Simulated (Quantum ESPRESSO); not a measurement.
# Angle-resolved view of the (111) face of fcc Al (6-atom slab), part 3 of 5

How far below the vacuum do the levels of the (111) face of fcc Al (6-atom slab) lie, and where along the normal do they sit?

Measurements to set the runs against:
- Work function, clean Al(111): 4.24 eV (quoted literature experimental value). Quoted in “Microstructure, Corrosion and Mechanical Properties of TiC Particles/Al-5Mg Composite Fillers for Tungsten Arc Welding of 5083 Aluminum Alloy”, 2019, pmc:6766326.

Quantum ESPRESSO 7.5; DFT, PBEsol, plane waves, ultrasoft GBRV pseudopotentials, scalar-relativistic.

So far. Step 2 (The crystal that the slab is cut from): The run ends at a pressure of -2.05 GPa.

### Step 4. Self-consistent run

The self-consistent run comes first.

Input file scf.in:

```
&control
  calculation = 'scf'
  prefix = 'pes'
  outdir = './tmp'
  pseudo_dir = './pp'
  tprnfor = .true.
/
&system
  ibrav = 0
  nat = 6
  ntyp = 1
  ecutwfc = 40.0
  ecutrho = 200.0
  occupations = 'smearing'
  nbnd = 17
  smearing = 'fd'
  degauss = 0.00367
/
&electrons
  conv_thr = 3.6e-08
  mixing_beta = 0.3
  electron_maxstep = 120
  mixing_mode = 'local-TF'
/
ATOMIC_SPECIES
Al 26.9815 al_pbesol_v1.uspp.F.UPF
CELL_PARAMETERS angstrom
 2.863506460 0.000000000 0.000000000
 1.431753230 2.479868190 0.000000000
 0.000000000 0.000000000 27.690216320
ATOMIC_POSITIONS crystal
Al 0.000000000 0.000000000 0.708847340
Al 0.333333330 0.333333330 0.624686290
Al 0.666666670 0.666666670 0.542217860
Al 0.000000000 0.000000000 0.457782140
Al 0.333333330 0.333333330 0.375313710
Al 0.666666670 0.666666670 0.291152660
K_POINTS automatic
18 18 1 0 0 0
```

Launch:

```
$ OMP_NUM_THREADS=1 mpirun -n 4 pw.x -nk 4 -in scf.in > scf.out
```

The program printed:

```text
[banner, memory and clock lines left out]
Program PWSCF v.7.5 starts

          URL

     Message from routine setup:
     using ibrav=0 with symmetry is DISCOURAGED, use correct ibrav instead

     G-vector sticks info

     bravais-lattice index     =            0
     lattice parameter (alat)  =       5.4112  a.u.
     unit-cell volume          =    1326.9352 (a.u.)^3
     number of atoms/cell      =            6
     number of atomic types    =            1
     number of electrons       =        18.00
     number of Kohn-Sham states=           17
     kinetic-energy cutoff     =      40.0000  Ry
     charge density cutoff     =     200.0000  Ry
     scf convergence threshold =      3.6E-08
     mixing beta               =       0.3000
     number of iterations used =            8  local-TF  mixing
     Exchange-correlation= SLA  PW   PSX  PSC
                           (   1   4  10   8   0   0   0)

     celldm(1)=   5.411243  celldm(2)=   0.000000  celldm(3)=   0.000000
     celldm(4)=   0.000000  celldm(5)=   0.000000  celldm(6)=   0.000000

     crystal axes: (cart. coord. in units of alat)
               a(1) = (   1.000000   0.000000   0.000000 )
               a(2) = (   0.500000   0.866025   0.000000 )
               a(3) = (   0.000000   0.000000   9.670038 )

     reciprocal axes: (cart. coord. in units 2 pi/alat)
               b(1) = (  1.000000 -0.577351  0.000000 )
               b(2) = (  0.000000  1.154701  0.000000 )
               b(3) = (  0.000000  0.000000  0.103412 )

     PseudoPot. # 1 for Al read from file:
     ./pp/al_pbesol_v1.uspp.F.UPF
     Pseudo is Ultrasoft + core correction, Zval =  3.0
     Generated by new atomic code, or converted to UPF format
     Using radial grid of  893 points,  3 beta functions with:
                l(1) =   0
                l(2) =   1
                l(3) =   2
     Q(r) pseudized with  8 coefficients,  rinner =    0.900   0.900   0.900
                                                       0.900   0.900

     atomic species   valence    mass     pseudopotential
     Al                3.00    26.98150     Al( 1.00)

     12 Sym. Ops., with inversion, found ( 6 have fractional translation)

   Cartesian axes

     site n.     atom                  positions (alat units)
         1        Al     tau(   1) = (   0.0000000   0.0000000   6.8545807  )
         2        Al     tau(   2) = (   0.5000000   0.2886750   6.0407402  )
         3        Al     tau(   3) = (   1.0000000   0.5773500   5.2432673  )
         4        Al     tau(   4) = (   0.0000000   0.0000000   4.4267707  )
         5        Al     tau(   5) = (   0.5000000   0.2886750   3.6292978  )
         6        Al     tau(   6) = (   1.0000000   0.5773500   2.8154573  )

     number of k points=    37  Fermi-Dirac smearing, width (Ry)=  0.0037
                       cart. coord. in units 2pi/alat
        k(    1) = (   0.0000000   0.0000000   0.0000000), wk =   0.0061728
        k(    2) = (   0.0000000   0.0641501   0.0000000), wk =   0.0370370
        k(    3) = (   0.0000000   0.1283001   0.0000000), wk =   0.0370370
        k(    4) = (   0.0000000   0.1924502   0.0000000), wk =   0.0370370
        k(    5) = (   0.0000000   0.2566002   0.0000000), wk =   0.0370370
        k(    6) = (   0.0000000   0.3207503   0.0000000), wk =   0.0370370
        k(    7) = (   0.0000000   0.3849004   0.0000000), wk =   0.0370370
        k(    8) = (   0.0000000   0.4490504   0.0000000), wk =   0.0370370
        k(    9) = (   0.0000000   0.5132005   0.0000000), wk =   0.0370370
        k(   10) = (   0.0000000  -0.5773505   0.0000000), wk =   0.0185185
        k(   11) = (   0.0555556   0.0962251   0.0000000), wk =   0.0370370
        k(   12) = (   0.0555556   0.1603751   0.0000000), wk =   0.0740741
        k(   13) = (   0.0555556   0.2245252   0.0000000), wk =   0.0740741
        k(   14) = (   0.0555556   0.2886753   0.0000000), wk =   0.0740741
        k(   15) = (   0.0555556   0.3528253   0.0000000), wk =   0.0740741
        k(   16) = (   0.0555556   0.4169754   0.0000000), wk =   0.0740741
[...]
k(   30) = (   0.1666667  -0.6094256   0.0000000), wk =   0.0740741
        k(   31) = (   0.2222222   0.3849004   0.0000000), wk =   0.0370370
        k(   32) = (   0.2222222  -0.7056507   0.0000000), wk =   0.0740741
        k(   33) = (   0.2222222  -0.6415006   0.0000000), wk =   0.0740741
        k(   34) = (   0.2222222  -0.5773505   0.0000000), wk =   0.0370370
        k(   35) = (   0.2777778  -0.6735756   0.0000000), wk =   0.0370370
        k(   36) = (   0.2777778  -0.6094256   0.0000000), wk =   0.0740741
        k(   37) = (   0.3333333  -0.5773505   0.0000000), wk =   0.0123457

     Dense  grid:    63319 G-vectors     FFT dimensions: (  27,  27, 240)

     Smooth grid:    45175 G-vectors     FFT dimensions: (  24,  24, 216)

     Initial potential from superposition of free atoms

     starting charge      17.9859, renormalised to      18.0000

     negative rho (up, down):  1.323E-04 0.000E+00
     Starting wfcs are   24 randomized atomic wfcs

     per-process dynamical memory:    59.0 Mb

     Self-consistent Calculation

     iteration #  1     ecut=    40.00 Ry     beta= 0.30
     Davidson diagonalization with overlap
     ethr =  1.00E-02,  avg # of iterations =  4.1

     negative rho (up, down):  3.966E-06 0.000E+00

     total energy              =     -39.95176361 Ry
     estimated scf accuracy    <       0.57174201 Ry

     iteration #  2     ecut=    40.00 Ry     beta= 0.30
     Davidson diagonalization with overlap
     ethr =  3.18E-03,  avg # of iterations =  1.0

     total energy              =     -39.90688674 Ry
     estimated scf accuracy    <       0.35752089 Ry

     iteration #  3     ecut=    40.00 Ry     beta= 0.30
     Davidson diagonalization with overlap
     ethr =  1.99E-03,  avg # of iterations =  1.5

     total energy              =     -39.92501376 Ry
     estimated scf accuracy    <       0.01289323 Ry

     iteration #  4     ecut=    40.00 Ry     beta= 0.30
     Davidson diagonalization with overlap
     ethr =  7.16E-05,  avg # of iterations =  6.4

     negative rho (up, down):  1.163E-04 0.000E+00

     total energy              =     -39.92356703 Ry
     estimated scf accuracy    <       0.01317026 Ry

     iteration #  5     ecut=    40.00 Ry     beta= 0.30
     Davidson diagonalization with overlap
     ethr =  7.16E-05,  avg # of iterations =  2.4

     negative rho (up, down):  1.970E-05 0.000E+00

     total energy              =     -39.92383610 Ry
[...]
total energy              =     -39.92270242 Ry
     estimated scf accuracy    <       0.00015087 Ry

     iteration # 11     ecut=    40.00 Ry     beta= 0.30
     Davidson diagonalization with overlap
     ethr =  8.38E-07,  avg # of iterations =  1.7

     negative rho (up, down):  1.012E-04 0.000E+00

     total energy              =     -39.92269439 Ry
     estimated scf accuracy    <       0.00002842 Ry

     iteration # 12     ecut=    40.00 Ry     beta= 0.30
     Davidson diagonalization with overlap
     ethr =  1.58E-07,  avg # of iterations =  4.1

     negative rho (up, down):  1.722E-04 0.000E+00

     total energy              =     -39.92269974 Ry
     estimated scf accuracy    <       0.00000606 Ry

     iteration # 13     ecut=    40.00 Ry     beta= 0.30
     Davidson diagonalization with overlap
     ethr =  3.37E-08,  avg # of iterations =  1.7

     negative rho (up, down):  1.713E-04 0.000E+00

     total energy              =     -39.92270020 Ry
     estimated scf accuracy    <       0.00000048 Ry

     iteration # 14     ecut=    40.00 Ry     beta= 0.30
     Davidson diagonalization with overlap
     ethr =  2.65E-09,  avg # of iterations =  1.5

     negative rho (up, down):  1.661E-04 0.000E+00

     total energy              =     -39.92270028 Ry
     estimated scf accuracy    <       0.00000026 Ry

     iteration # 15     ecut=    40.00 Ry     beta= 0.30
     Davidson diagonalization with overlap
     ethr =  1.44E-09,  avg # of iterations =  1.8

     negative rho (up, down):  1.645E-04 0.000E+00

     End of self-consistent calculation

          k = 0.0000 0.0000 0.0000 (  5757 PWs)   bands (ev):

    -9.0782  -8.5749  -7.6884  -6.6243  -5.1739  -3.4352  -1.7521   0.3956
     2.5131   4.4044   5.5592   6.3900   6.4445   8.1811   8.2403  10.5785
    10.5902

          k = 0.0000 0.0642 0.0000 (  5767 PWs)   bands (ev):

    -9.0040  -8.5008  -7.6147  -6.5510  -5.1011  -3.3627  -1.6821   0.4651
     2.5813   4.4724   5.6315   6.4612   6.5158   8.2439   8.3080  10.6116
    10.6432

          k = 0.0000 0.1283 0.0000 (  5747 PWs)   bands (ev):

    -8.7815  -8.2790  -7.3938  -6.3314  -4.8831  -3.1455  -1.4722   0.6729
     2.7842   4.6730   5.8463   6.6705   6.7258   8.3849   8.4995   9.0501
     9.4812

          k = 0.0000 0.1925 0.0000 (  5721 PWs)   bands (ev):

    -8.4114  -7.9098  -7.0262  -5.9662  -4.5207  -2.7849  -1.1232   1.0160
     3.1134   4.9822   6.1714   6.8243   7.0590   7.1761   7.4862   8.1330
     8.7814

          k = 0.0000 0.2566 0.0000 (  5687 PWs)   bands (ev):

    -7.8946  -7.3945  -6.5132  -5.4565  -4.0153  -2.2836  -0.6368   1.4846
     3.5138   4.8514   5.4070   5.6865   6.2599   6.7628   7.1780   7.5447
     7.6819

          k = 0.0000 0.3208 0.0000 (  5683 PWs)   bands (ev):

    -7.2326  -6.7345  -5.8562  -4.8041  -3.3695  -1.6470  -0.0189   2.0032
     2.9973   3.5941   4.2939   4.4888   5.3930   6.1647   6.7629   7.4039
     8.1266

          k = 0.0000 0.3849 0.0000 (  5654 PWs)   bands (ev):

    -6.4273  -5.9317  -5.0575  -4.0120  -2.5883  -0.8937   0.6652   1.2684
     1.8048   2.6330   3.1111   3.6383   4.9955   5.1038   6.6382   6.9373
     8.1070

          k = 0.0000 0.4491 0.0000 (  5618 PWs)   bands (ev):

    -5.4811  -4.9888  -4.1204  -3.0853  -1.6888  -0.4096  -0.1973   0.3667
     1.1347   1.7583   2.0873   3.4350   3.8917   5.0785   5.9639   6.6250
     7.7905

          k = 0.0000 0.5132 0.0000 (  5602 PWs)   bands (ev):

[...]
7.3025

          k = 0.0000-0.5774 0.0000 (  5600 PWs)   bands (ev):

[...]
7.5374

          k = 0.0556 0.0962 0.0000 (  5775 PWs)   bands (ev):

[...]
10.0563

          k = 0.0556 0.1604 0.0000 (  5728 PWs)   bands (ev):

[...]
8.8852

          k = 0.0556 0.2245 0.0000 (  5712 PWs)   bands (ev):

[...]
8.1450

          k = 0.0556 0.2887 0.0000 (  5682 PWs)   bands (ev):

[...]
7.6701

          k = 0.0556 0.3528 0.0000 (  5675 PWs)   bands (ev):

[...]
7.3380

          k = 0.0556 0.4170 0.0000 (  5659 PWs)   bands (ev):

[...]
7.1643

          k = 0.0556 0.4811 0.0000 (  5624 PWs)   bands (ev):

[...]
k = 0.0556-0.6094 0.0000 (  5595 PWs)   bands (ev):

[...]
k = 0.1111 0.1925 0.0000 (  5695 PWs)   bands (ev):

[...]
k = 0.1111 0.2566 0.0000 (  5691 PWs)   bands (ev):

[...]
k = 0.1111 0.3208 0.0000 (  5683 PWs)   bands (ev):

[...]
k = 0.1111 0.3849 0.0000 (  5667 PWs)   bands (ev):

[...]
k = 0.1111 0.4491 0.0000 (  5645 PWs)   bands (ev):

[...]
k = 0.1111-0.6415 0.0000 (  5641 PWs)   bands (ev):

[...]
k = 0.1111-0.5774 0.0000 (  5626 PWs)   bands (ev):

[...]
k = 0.1667 0.2887 0.0000 (  5677 PWs)   bands (ev):

[...]
k = 0.1667 0.3528 0.0000 (  5680 PWs)   bands (ev):

[...]
k = 0.1667 0.4170 0.0000 (  5658 PWs)   bands (ev):

[...]
k = 0.1667-0.6736 0.0000 (  5658 PWs)   bands (ev):

[...]
k = 0.1667-0.6094 0.0000 (  5642 PWs)   bands (ev):

[...]
5.1009

          k = 0.2222 0.3849 0.0000 (  5673 PWs)   bands (ev):

[...]
5.8137

          k = 0.2222-0.7057 0.0000 (  5659 PWs)   bands (ev):

[...]
4.8940

          k = 0.2222-0.6415 0.0000 (  5651 PWs)   bands (ev):

[...]
4.7610

          k = 0.2222-0.5774 0.0000 (  5650 PWs)   bands (ev):

    -2.3335  -2.3253  -1.8934  -1.8089  -1.0847  -0.9534  -0.2749   0.2713
     1.3187   1.3591   1.7201   1.7913   2.6828   3.4687   3.6244   4.0780
     4.8238

          k = 0.2778-0.6736 0.0000 (  5668 PWs)   bands (ev):

    -3.6074  -3.1231  -2.2700  -1.2666  -0.0313   0.1950   0.2488   0.5903
     0.6301   1.3435   1.5800   2.1202   2.6406   2.9559   3.5825   4.0286
     4.3345

          k = 0.2778-0.6094 0.0000 (  5653 PWs)   bands (ev):

    -2.4687  -1.9925  -1.2335  -1.1277  -0.7359  -0.2224   0.0241   0.0958
     0.4993   0.9027   1.3188   1.5395   2.5211   3.0108   3.3447   4.0283
     4.4475

          k = 0.3333-0.5774 0.0000 (  5634 PWs)   bands (ev):

    -1.2847  -1.2704  -1.2704  -0.8455  -0.8455  -0.7177  -0.1313   0.0817
     0.0818   0.5368   1.2482   1.2482   2.7145   2.7145   3.0087   4.3522
     4.3523

     the Fermi energy is     1.9272 ev

!    total energy              =     -39.92270030 Ry
     estimated scf accuracy    <       0.00000002 Ry
     smearing contrib. (-TS)   =      -0.00170300 Ry
     internal energy E=F+TS    =     -39.92099731 Ry

     The total energy is F=E-TS. E is the sum of the following terms:
     one-electron contribution =    -333.18231627 Ry
     hartree contribution      =     171.68885442 Ry
     xc contribution           =     -25.34988973 Ry
     ewald contribution        =     146.92235428 Ry

     convergence has been achieved in  15 iterations

     negative rho (up, down):  1.645E-04 0.000E+00

     Forces acting on atoms (cartesian axes, Ry/au):

     atom    1 type  1   force =     0.00000000    0.00000000   -0.00038309
     atom    2 type  1   force =     0.00000000   -0.00000000    0.00223756
     atom    3 type  1   force =     0.00000000   -0.00000000   -0.00379653
     atom    4 type  1   force =    -0.00000000   -0.00000000    0.00379653
     atom    5 type  1   force =    -0.00000000    0.00000000   -0.00223756
     atom    6 type  1   force =     0.00000000   -0.00000000    0.00038309

     Total force =     0.006256     Total SCF correction =     0.000217

     XML data file, charge density, pseudopotentials, collected wavefunctions

                                        0.00s GPU  (     700 calls)
```

The job ended after 20 s (4 MPI ranks of Intel Xeon 6975P-C (Granite Rapids), shared host; 78 s of CPU time).

This step gave:

```yaml
free_energy: -543.1760 eV
fermi_energy: 1.927 eV
```

### Step 5. Planar potential and vacuum level

pp.x writes the bare plus Hartree potential and average.x takes its planar mean, whose flat part in the vacuum is the vacuum level.

Input file pp.in:

```
&inputpp
  prefix = 'pes'
  outdir = './tmp'
  filplot = 'v.dat'
  plot_num = 11
/
```

Input file average.in:

```
1
v.dat
1.0
400
3
3.779
```

Launch:

```
$ OMP_NUM_THREADS=1 pp.x -in pp.in > pp.out
$ OMP_NUM_THREADS=1 average.x < average.in > average.out
```

The program printed:

```text
[banner, memory and clock lines left out]
Program POST-PROC v.7.5 starts

          URL

     ./tmp/pes.save/

     IMPORTANT: XC functional enforced from input :
     Exchange-correlation= PBESOL
                           (   1   4  10   8   0   0   0)
     Any further DFT definition will be discarded
     Please, verify this is what you really want

     G-vector sticks info

     negative rho (up, down):  1.645E-04 0.000E+00

     Calling punch_plot, plot_num =  11
     Writing data to file  v.dat
     Message from routine chdens:
     namelist plot not found or invalid, exiting
```

It took 2.7 s on 1 MPI rank.

Numbers from this step:

* work function, upper face: 4.139 eV
* work function, lower face: 4.139 eV

The planar mean, electrostatic potential oscillates, so the rows of the table below give means over windows of 2.32 Å about each position, cut where the curve ends. Its maxima inside the range that stand out by 2 % of the span (Å: eV): 9.2: -0.436, 11.6: -0.699, 13.8: -0.401, 16.1: -0.699, 18.5: -0.436. Its minima: 8.0: -13.7, 10.4: -13.8, 12.7: -13.8, 15.0: -13.8, 17.3: -13.8, 19.7: -13.7.

From the Fermi level. Table of planar mean, electrostatic potential by z; means over each step:

z (Å), planar mean, electrostatic potential (eV) and a bar from the least value:
```
     1.16        4.1 ##############################
     3.48        4.1 ##############################
     5.80        3.6 ############################
     8.12       -6.5 #
    10.44       -6.7 
    12.76       -6.6 
    15.08       -6.7 
    17.40       -6.6 
    19.72       -6.4 #
    22.04        3.7 #############################
    24.36        4.1 ##############################
    26.68        4.1 ##############################
```

(Part 3 of 5 ends here.)

[Logs are printed without paths, hosts, clocks, repeated set-up lines and the standing remarks that a program may print on its own settings, such as how far it seeks lower states.]

[Hosts, paths, dates, database ids (printed as entryN), source tags and the programs' standing remarks are cut or masked in the printed files.]

[Maps of the electrostatic potential energy from the unnamed code leave out the sawtooth potential of an applied field or a dipole correction, so their vacuum need not be flat; work functions include it.]
